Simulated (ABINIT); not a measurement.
# AgCl (Pm-3m): G0W0 with ABINIT, start to end, part 2 of 2

How does a plane-wave GW calculation on AgCl (Pm-3m) run from the first input to the gap?

ABINIT 10.8.3; LDA and many-body steps on it, plane waves. Known limits of the many-body steps: not at the basis limit; d shell near the gap, gap tends to lie low; no spin-orbit coupling; coarse k mesh.

So far. Step 2 (Ground state): The gap is indirect, with the least direct gap 1.51 eV higher. Step 3 (Bands along the symmetry lines): The gap is 0.273 eV, as in the run before at this level.

**4. Empty states on the mesh, 4×4×4 mesh, 68 bands**

Level of this step: DFT, LDA, plane waves, norm-conserving pseudopotentials (ABINIT).

The sums over transitions need many empty states on a uniform mesh; this step solves for them.

Contents of run.abi:

```
acell 3*1.0 Angstrom
rprim 
  3.433973000000 0.000000000000 0.000000000000
  0.000000000000 3.433973000000 0.000000000000
  0.000000000000 0.000000000000 3.433973000000
ntypat 2
znucl 47 17
natom 2
typat 1 2
xred 
  0.000000000000 0.000000000000 0.000000000000
  0.500000000000 0.500000000000 0.500000000000
pp_dirpath "pseudos"
pseudos "Ag.upf, Cl.upf"
ecut 39
ngkpt 4 4 4
nshiftk 1
shiftk 0 0 0
kptopt 1
chksymbreak 0
iscf -2
irdden 1
istwfk *1
nband 68
nbdbuf 6
tolwfr 1e-09
nstep 60
prtvol 0
indata_prefix "in"
outdata_prefix "out"
tmpdata_prefix "tmp"
```

Started as:

```sh
OMP_NUM_THREADS=1 mpirun -n 4 abinit run.abi > log
```

Numbers of over 12 decimals in the logs are rounded to 6 here.

The program printed:

```text
.Version 10.8.3 of ABINIT. v10.8.2 released Aug 2026.

 Symmetries : space group Pm -3 m (#221); Bravais cP (primitive cubic)
[... echo of the input left out ...]
== DATASET  1 ==================================================================
-   mpi_nproc: 4, omp_nthreads: 1 (-1 if OMP is not activated)

--- !DatasetInfo
iteration_state: {dtset: 1, }
dimensions: {natom: 2, nkpt: 10, mband: 68, nsppol: 1, nspinor: 1, nspden: 1, mpw: 3197, }
cutoff_energies: {ecut:  39.0, pawecutdg:  -1.0, }
electrons: {nelect:   2.60000000E+01, charge:   0.00000000E+00, occopt:   1.00000000E+00, tsmear:   1.00000000E-02, }

 Real(R)+Recip(G) space primitive vectors, cartesian coordinates (Bohr,Bohr^-1):
 R(1)=  6.4892685  0.0000000  0.0000000  G(1)=  0.1541006  0.0000000  0.0000000
 R(2)=  0.0000000  6.4892685  0.0000000  G(2)=  0.0000000  0.1541006  0.0000000
 R(3)=  0.0000000  0.0000000  6.4892685  G(3)=  0.0000000  0.0000000  0.1541006
 Unit cell volume ucvol=  2.7326703E+02 bohr^3
 Angles (23,13,12)=  9.00000000E+01  9.00000000E+01  9.00000000E+01 degrees

 getcut: wavevector=  0.0000  0.0000  0.0000  ngfft=  40  40  40
         ecut(hartree)=     39.000   => boxcut(ratio)=   2.19264

--- Pseudopotential description ------------------------------------------------
- Ag Generated using ONCVPSP code by D. R. Hamann
- 47.00000  19.00000  180309                  znucl, zion, pspdat
12 -1012 2 -1 1484                            pspcod,pspxc,lmax,lloc,mmax
     nproj     2     2     2
  pspatm : epsatm=   27.75151743
         --- l  ekb(1:nproj) -->
             0    9.563916   -0.377404
             1    3.385278   -0.142579
             2   -1.707172   -0.417657
 pspatm: atomic psp has been read  and splines computed

- Cl Generated using ONCVPSP code by D. R. Hamann
- 17.00000   7.00000  180309                  znucl, zion, pspdat
12 -1012 2 -1 1016                            pspcod,pspxc,lmax,lloc,mmax
     nproj     2     2     2
  pspatm : epsatm=    8.88507506
         --- l  ekb(1:nproj) -->
[...]
pspatm: atomic psp has been read  and splines computed

--------------------------------------------------------------------------------

================================================================================
 prteigrs : about to open file out_EIG
 Non-SCF case, kpt    1 (  0.00000  0.00000  0.00000), residuals and eigenvalues=
  5.95E-10  1.88E-10  1.80E-10  2.24E-10  9.29E-10  2.41E-10  3.80E-10  1.18E-10
  1.91E-10  2.61E-10  6.65E-11  1.55E-10  1.85E-10  2.57E-10  6.76E-11  1.14E-10
  5.34E-11  6.42E-11  3.24E-10  1.56E-10  3.56E-10  4.71E-10  3.44E-11  1.25E-10
[...]
1.82E-08  2.30E-07  7.05E-05  2.71E-04
 -3.1236E+00 -1.7853E+00 -1.7853E+00 -1.7853E+00 -3.6749E-01  6.2544E-02
  6.2544E-02  9.7912E-02  9.7912E-02  9.7912E-02  1.1025E-01  1.1025E-01
  1.1025E-01  1.7593E-01  5.0299E-01  5.0299E-01  6.5603E-01  6.5603E-01
[...]
2.1647E+00  2.1647E+00  2.2041E+00  2.2439E+00  2.2439E+00  2.2439E+00
  2.2793E+00  2.2793E+00  2.3589E+00  2.3589E+00  2.3589E+00  2.3995E+00
  2.5203E+00  2.5210E+00
 prteigrs : prtvol=0 or 1, do not print more k-points.

--- !ResultsGS
iteration_state: {dtset: 1, }
comment   : Summary of ground state results
lattice_vectors:
- [  6.4892685,   0.0000000,   0.0000000, ]
- [  0.0000000,   6.4892685,   0.0000000, ]
- [  0.0000000,   0.0000000,   6.4892685, ]
lattice_lengths: [   6.48927,    6.48927,    6.48927, ]
lattice_angles: [ 90.000,  90.000,  90.000, ] # degrees, (23, 13, 12)
lattice_volume:   2.7326703E+02
convergence: {deltae:  0.000E+00, res2:  0.000E+00, residm:  9.925E-10, diffor:  0.000E+00, }
etotal    :  -1.71398108E+02
entropy   :   0.00000000E+00
fermie    :   1.65894675E-01
cartesian_stress_tensor: null
pressure_GPa: null
xred      :
- [  0.0000E+00,   0.0000E+00,   0.0000E+00, Ag]
- [  5.0000E-01,   5.0000E-01,   5.0000E-01, Cl]
cartesian_forces: null
force_length_stats: {min: null, max: null, mean: null, }

 Integrated electronic density in atomic spheres:
 ------------------------------------------------
 Atom  Sphere_radius  Integrated_density
[...]
================================================================================

 ----iterations are completed or convergence reached----

 Mean square residual over all n,k,spin=   34.947E-11; max=  99.246E-11
 reduced coordinates (array xred) for    2 atoms
       0.000000000000      0.000000000000      0.000000000000
       0.500000000000      0.500000000000      0.500000000000

 cartesian coordinates (angstrom) at end:
    1      0.000000     0.000000     0.000000
    2      1.716986     1.716986     1.716986
 length scales=  1.889726125908  1.889726125908  1.889726125908 bohr
              =  1.000000000000  1.000000000000  1.000000000000 angstroms
 prteigrs : about to open file out_EIG
 Eigenvalues (hartree) for nkpt=  10  k points:
 kpt#   1, nband= 68, wtk=  0.01563, kpt=  0.0000  0.0000  0.0000 (reduced coord)
[...]
1.93620    1.93620    1.93620    2.15474    2.15474    2.15474    2.16475    2.16475
   2.20408    2.24392    2.24392    2.24392    2.27928    2.27928    2.35891    2.35891
   2.35891    2.39949    2.52033    2.52096
 prteigrs : prtvol=0 or 1, do not print more k-points.

== END DATASET(S) ==============================================================
================================================================================

 -outvars: echo values of variables after computation  --------
            nband          68
             nkpt          10
          spgroup         221
 [... the other variables as echoed above ...]

 Calculation completed.
```

It took 15 s on 4 MPI ranks of Arm Neoverse V1, shared host; peak memory 0.28 GiB; 60 s of CPU time.

This step gave:

```yaml
gap: 0.2732 eV
k_of_the_valence_top: 0.5, 0, 0
k_of_the_conduction_bottom: 0, 0, 0
least_direct_gap: 1.787 eV
k_points_computed: 10
lowest_point_of_the_top_converged_band_above_the_valence_top: 57.5083 eV
```

On this mesh the gap is 0.273 eV.

**5. Screening, 4×4×4 mesh, 62 bands, screening to 130.6 eV**

The RPA dielectric matrix is built and inverted for each q.

This step: RPA screening on LDA, plane waves, norm-conserving pseudopotentials.

Changes to run.abi since step 4:

```diff
@@ -20,10 +20,11 @@
 chksymbreak 0
-iscf -2
-irdden 1
 istwfk *1
-nband 68
-nbdbuf 6
-tolwfr 1e-09
-nstep 60
-prtvol 0
+occopt 1
+irdwfk 1
+optdriver 3
+nband 62
+ecuteps 4.8
+inclvkb 2
+awtr 1
+symchi 1
 indata_prefix "in"
```

The program printed:

```text
.Version 10.8.3 of ABINIT. v10.8.2 released Aug 2026.

 Symmetries : space group Pm -3 m (#221); Bravais cP (primitive cubic)
[... echo of the input left out ...]
== DATASET  1 ==================================================================
-   mpi_nproc: 4, omp_nthreads: 1 (-1 if OMP is not activated)

--- !DatasetInfo
iteration_state: {dtset: 1, }
dimensions: {natom: 2, nkpt: 10, mband: 62, nsppol: 1, nspinor: 1, nspden: 1, mpw: 3197, }
cutoff_energies: {ecut:  39.0, pawecutdg:  -1.0, }
electrons: {nelect:   2.60000000E+01, charge:   0.00000000E+00, occopt:   1.00000000E+00, tsmear:   1.00000000E-02, }

 SCREENING: Calculation of the susceptibility and dielectric matrices

 Based on a program developped by R.W. Godby, V. Olevano, G. Onida, and L. Reining.
 Incorporated in ABINIT by V. Olevano, G.-M. Rignanese, and M. Torrent.
.Using double precision arithmetic ; gwpc =  8

[... cell and pseudopotentials left out ...]
--------------------------------------------------------------------------------

 ==== K-mesh for the wavefunctions ====
 Number of points in the irreducible wedge :    10
[... list of points left out ...]
 Together with 48 symmetry operations and time-reversal symmetry
 yields    64 points in the full Brillouin Zone.

 ==== Q-mesh for the screening function ====
 Number of points in the irreducible wedge :    10
[... list of points left out ...]
 Together with 48 symmetry operations and time-reversal symmetry
 yields    64 points in the full Brillouin Zone.

 setmesh: FFT mesh size selected  =    25x   25x   25
          total number of points  =        15625

 vcoul_init : cutoff-mode = AUXILIARY_FUNCTION
 q-points for optical limit:   1
     1)      0.000010    0.000020    0.000030

- screening: taking advantage of time-reversal symmetry
- Maximum band index for partially occupied states nbvw = 13
- Remaining bands to be divided among processors   nbcw = 49
- Number of bands treated by each node ~12

 Number of electrons calculated from density =   26.0000; Expected =   26.0000
 average of density, n =  0.095145
 r_s =    1.3589
 omega_plasma =   29.7542 [eV]

 calculating chi0 at frequencies [eV] :
  1    0.000000E+00    0.000000E+00
  2    0.000000E+00    2.975423E+01

--------------------------------------------------------------------------------
  q-point number  1        q = ( 0.000000, 0.000000, 0.000000) [r.l.u.]
--------------------------------------------------------------------------------
[... chi0 elements left out ...]
 For q-point:  0.000010 0.000020 0.000030
  dielectric constant =   8.3505
  dielectric constant without local fields =   8.8009

  Average fulfillment of the sum rule on Im[epsilon] for q-point    1 :     48.56  [%]
[... wings left out ...]
  q-point number  2        q = ( 0.250000, 0.000000, 0.000000) [r.l.u.]
--------------------------------------------------------------------------------
[... chi0 elements left out ...]
  Average fulfillment of the sum rule on Im[epsilon] for q-point    2 :     65.50  [%]

 [... 8 further q-points ...]
```

Elapsed: 14 s, on 4 MPI ranks; peak memory 0.61 GiB; 58 s of CPU time.

This step gave:

| Item | Value |
| --- | --- |
| ε∞ with local fields, on this mesh, along the program's q direction | 8.351 |
| the same without local fields | 8.801 |
| plasma frequency | 29.75 eV |
| plane waves in the screening matrix | 147 |

Local fields lower ε∞ by 5 %. On a Γ-centred mesh this coarse the value itself is usually too large, while a short band sum pulls it down.

**6. Self-energy, 4×4×4 mesh, 62 bands, screening to 130.6 eV**

The self-energy is evaluated for the states that the input lists, and the levels follow from it, in one-shot runs by the linearised quasiparticle equation.

This step: G0W0 on LDA, plane waves, norm-conserving pseudopotentials.

Changes to run.abi since step 5:

```diff
@@ -23,8 +23,17 @@
 irdwfk 1
-optdriver 3
+optdriver 4
 nband 62
+gwcalctyp 0
+ecutsigx 39
+symsigma 1
+nkptgw 2
+kptgw 
+  0.5000000000 0.0000000000 0.0000000000
+  0.0000000000 0.0000000000 0.0000000000
+bdgw 
+  12 15
+  11 16
 ecuteps 4.8
-inclvkb 2
-awtr 1
-symchi 1
+irdscr 1
+ppmodel 1
 indata_prefix "in"
```

The program printed:

```text
.Version 10.8.3 of ABINIT. v10.8.2 released Aug 2026.

 Symmetries : space group Pm -3 m (#221); Bravais cP (primitive cubic)
[... echo of the input left out ...]
== DATASET  1 ==================================================================
-   mpi_nproc: 4, omp_nthreads: 1 (-1 if OMP is not activated)

--- !DatasetInfo
iteration_state: {dtset: 1, }
dimensions: {natom: 2, nkpt: 10, mband: 62, nsppol: 1, nspinor: 1, nspden: 1, mpw: 3197, }
cutoff_energies: {ecut:  39.0, pawecutdg:  -1.0, }
electrons: {nelect:   2.60000000E+01, charge:   0.00000000E+00, occopt:   1.00000000E+00, tsmear:   1.00000000E-02, }

 SIGMA: Calculation of the GW corrections

 Based on a program developped by R.W. Godby, V. Olevano, G. Onida, and L. Reining.
 Incorporated in ABINIT by V. Olevano, G.-M. Rignanese, and M. Torrent.
.Using double precision arithmetic ; gwpc =  8

[... cell and pseudopotentials left out ...]
--------------------------------------------------------------------------------

 ==== K-mesh for the wavefunctions ====
 Number of points in the irreducible wedge :    10
[... list of points left out ...]
 Together with 48 symmetry operations and time-reversal symmetry
 yields    64 points in the full Brillouin Zone.

 ==== Q-mesh for screening function ====
 Number of points in the irreducible wedge :    10
[... list of points left out ...]
 Together with 48 symmetry operations and time-reversal symmetry
 yields    64 points in the full Brillouin Zone.

 vcoul_init : cutoff-mode = AUXILIARY_FUNCTION
 q-points for optical limit:   1
     1)      0.000010    0.000020    0.000030
 setmesh: FFT mesh size selected  =    40x   40x   40
          total number of points  =        64000

 Number of electrons calculated from density =   26.0000; Expected =   26.0000
 average of density, n =  0.095145
 r_s =    1.3589
 omega_plasma =   29.7542 [eV]

 === KS Band Gaps ===
  >>>> For spin  1
   Minimum direct gap =   1.7872 [eV], located at k-point      :   0.0000  0.0000  0.0000
   Fundamental gap    =   0.2732 [eV], Top of valence bands at :   0.5000  0.0000  0.0000
                                       Bottom of conduction at :   0.0000  0.0000  0.0000
 SIGMA fundamental parameters:
 PLASMON POLE MODEL  1
 number of plane-waves for SigmaX                 3191
 number of plane-waves for SigmaC and W            147
 number of plane-waves for wavefunctions          3191
 number of bands                                    62
 number of independent spin polarizations            1
 number of spinorial components                      1
 number of k-points in IBZ                          10
 number of q-points in IBZ                          10
 number of symmetry operations                      48
 number of k-points in BZ                           64
 number of q-points in BZ                           64
 number of frequencies for dSigma/dE                 9
 frequency step for dSigma/dE [eV]                0.25
 number of omega for Sigma on real axis              0
 max omega for Sigma on real axis  [eV]           0.00
 zcut for avoiding poles [eV]                     0.10

 EPSILON^-1 parameters (SCR file):
 dimension of the eps^-1 matrix on file            147
 dimension of the eps^-1 matrix used               147
 number of plane-waves for wavefunctions          3191
 number of bands                                    62
 number of q-points in IBZ                          10
 number of frequencies                               2
 number of real frequencies                          1
 number of imag frequencies                          1

 matrix elements of self-energy operator (all in [eV])

 Perturbative Calculation

--- !SelfEnergy_ee
iteration_state: {dtset: 1, }
kpoint     : [   0.500,    0.000,    0.000, ]
spin       : 1
KS_gap     :    4.617
QP_gap     :    5.977
Delta_QP_KS:    1.361
data: !SigmaeeData |
     Band     E0 <VxcDFT>   SigX SigC(E0)      Z dSigC/dE  Sig(E)    E-E0       E
       12   4.514 -18.976 -23.695   3.870   0.787  -0.271 -19.644  -0.668   3.847
       13   4.514 -18.976 -23.695   3.870   0.787  -0.271 -19.644  -0.668   3.847
       14   9.131 -10.713  -5.763  -4.107   0.822  -0.216 -10.020   0.693   9.824
       15   9.796 -14.024  -8.174  -4.624   0.796  -0.256 -13.047   0.976  10.772

--- !SelfEnergy_ee
iteration_state: {dtset: 1, }
kpoint     : [   0.000,    0.000,    0.000, ]
spin       : 1
KS_gap     :    1.787
QP_gap     :    3.289
Delta_QP_KS:    1.502
data: !SigmaeeData |
     Band     E0 <VxcDFT>   SigX SigC(E0)      Z dSigC/dE  Sig(E)    E-E0       E
       11   3.000 -14.227 -18.416   3.246   0.783  -0.277 -14.966  -0.739   2.261
       12   3.000 -14.227 -18.416   3.246   0.783  -0.277 -14.966  -0.739   2.261
       13   3.000 -14.227 -18.416   3.246   0.783  -0.277 -14.966  -0.739   2.261
       14   4.787 -11.879  -7.280  -3.667   0.819  -0.221 -11.116   0.763   5.551
       15  13.687 -12.371  -7.117  -4.195   0.817  -0.224 -11.506   0.865  14.552
       16  13.687 -12.371  -7.117  -4.195   0.817  -0.224 -11.506   0.865  14.552

== END DATASET(S) ==============================================================
================================================================================

 -outvars: echo values of variables after computation  --------
           etotal      0.0000000000E+00
            nband          62
             nkpt          10
          spgroup         221
 [... the other variables as echoed above ...]

 Calculation completed.
```

Run time: 5.4 s. Hardware: 4 MPI ranks; peak memory 0.64 GiB.

This step gave:

```
G0W0 gap on the points computed              : 1.704 eV
starting gap on the mesh                     : 0.2732 eV
k of the valence top                         : 0.5, 0, 0
k of the conduction bottom                   : 0, 0, 0
Z at the valence top                         : 0.787
Z at the conduction bottom                   : 0.819
least direct G0W0 gap on the computed points : 3.29 eV
```

The gap on the mesh goes from 0.27 eV to 1.70 eV, a correction of +1.43 eV.

Limits: finite bands, cutoff and mesh; d shell near the gap, gap tends to lie low; no spin-orbit coupling; coarse k mesh. v1 is the top filled band, c1 the lowest empty one. Levels before and after the correction, in eV, zero at the valence-band top of each column:

|  | conduction bottom | valence top |
| --- | --- | --- |
| Kohn-Sham | 0.27 | 0.00 |
| G0W0 | 1.70 | 0.00 |

|  | level | energy (eV) |
| --- | --- | --- |
| Kohn-Sham | (0.5 0 0) v2-v1 | 0.000 |
| Kohn-Sham | (0.5 0 0) c1 | 4.617 |
| Kohn-Sham | (0.5 0 0) c2 | 5.281 |
| Kohn-Sham | Γ v3-v1 | -1.514 |
| Kohn-Sham | Γ c1 | 0.273 |
| Kohn-Sham | Γ c2-c3 | 9.173 |
| G0W0 | (0.5 0 0) v2-v1 | 0.000 |
| G0W0 | (0.5 0 0) c1 | 5.977 |
| G0W0 | (0.5 0 0) c2 | 6.925 |
| G0W0 | Γ v3-v1 | -1.586 |
| G0W0 | Γ c1 | 1.704 |
| G0W0 | Γ c2-c3 | 10.705 |

**7. Where the time went**

Times are wall times on 4 MPI ranks of Arm Neoverse V1, shared host, good to a factor of about two.

| step | time | share | memory (GiB) |
| --- | --- | --- | --- |
| ground state | 11 s | 19 % | 0.29 |
| bands along the symmetry lines | 14 s | 23 % | 0.29 |
| empty states on the mesh | 15 s | 25 % | 0.28 |
| screening | 14 s | 24 % | 0.61 |
| self-energy | 5.4 s | 9 % | 0.64 |

**8. Summary of results**

```
LDA gap              : 0.27 eV, indirect
G0W0 gap on the mesh : 1.70 eV
GW settings          : 4×4×4 mesh, 62 bands, screening to 130.6 eV, Godby-Needs plasmon pole
known limits         : not at the basis limit; d shell near the gap, gap tends to lie low; no spin-orbit coupling; coarse k mesh
```

**Reading.** G0W0 moves the gap on the mesh from 0.27 eV to 1.70 eV (+1.43 eV), with Z of 0.79 and 0.82 at the edges. Local fields lower the RPA ε∞ on this mesh from 8.80 to 8.35; a Γ-centred mesh this coarse tends to raise both, most where the direct gap is narrow, while a short band sum lowers them. Only 2 of the mesh's irreducible points were corrected, so a valley elsewhere could overtake. Bands and cutoff are finite, so the gap is not at the basis limit. The miss can reach some tenths of an eV and take either sign; the mesh is an error of its own. In the G0W0 run levels were corrected at 2 k points alone, so a gap called «on the mesh» is the least over those, and an edge elsewhere would be missed. The 4×4×4 mesh is coarse for this cell, which bears on the long-range parts of exchange and screening. A d shell, filled or nearly so, lies near the gap. One-shot GW converges very slowly in bands there, not always from below, and on a semilocal start the gap tends to come out low; starts rich in exact exchange can overshoot instead. The many-body steps are scalar-relativistic: spin-orbit coupling is not in them.

[Paths, hosts, dates, memory and timing lines, banners, echoed tables and standing remarks are left out of the program output.]

[Logs are printed without paths, hosts, clocks, repeated set-up lines and the standing remarks that a program may print on its own settings, such as how far it seeks lower states.]

[Runs of the session that timed out or met a known fault of the program may be left out.]

[Hosts, paths, dates, database ids (printed as entryN), source tags and the programs' standing remarks are cut or masked in the printed files.]

[G0W0 gaps are taken among the corrected bands and points alone; a level outside them can change the order at an edge.]

[Where the unnamed code stands beside ABINIT at settings called matched, ABINIT's density can come from a denser mesh and the files from another edition; pairs whose starting gaps differed by over 0.03 eV were left out, so agreement reads better than it is.]
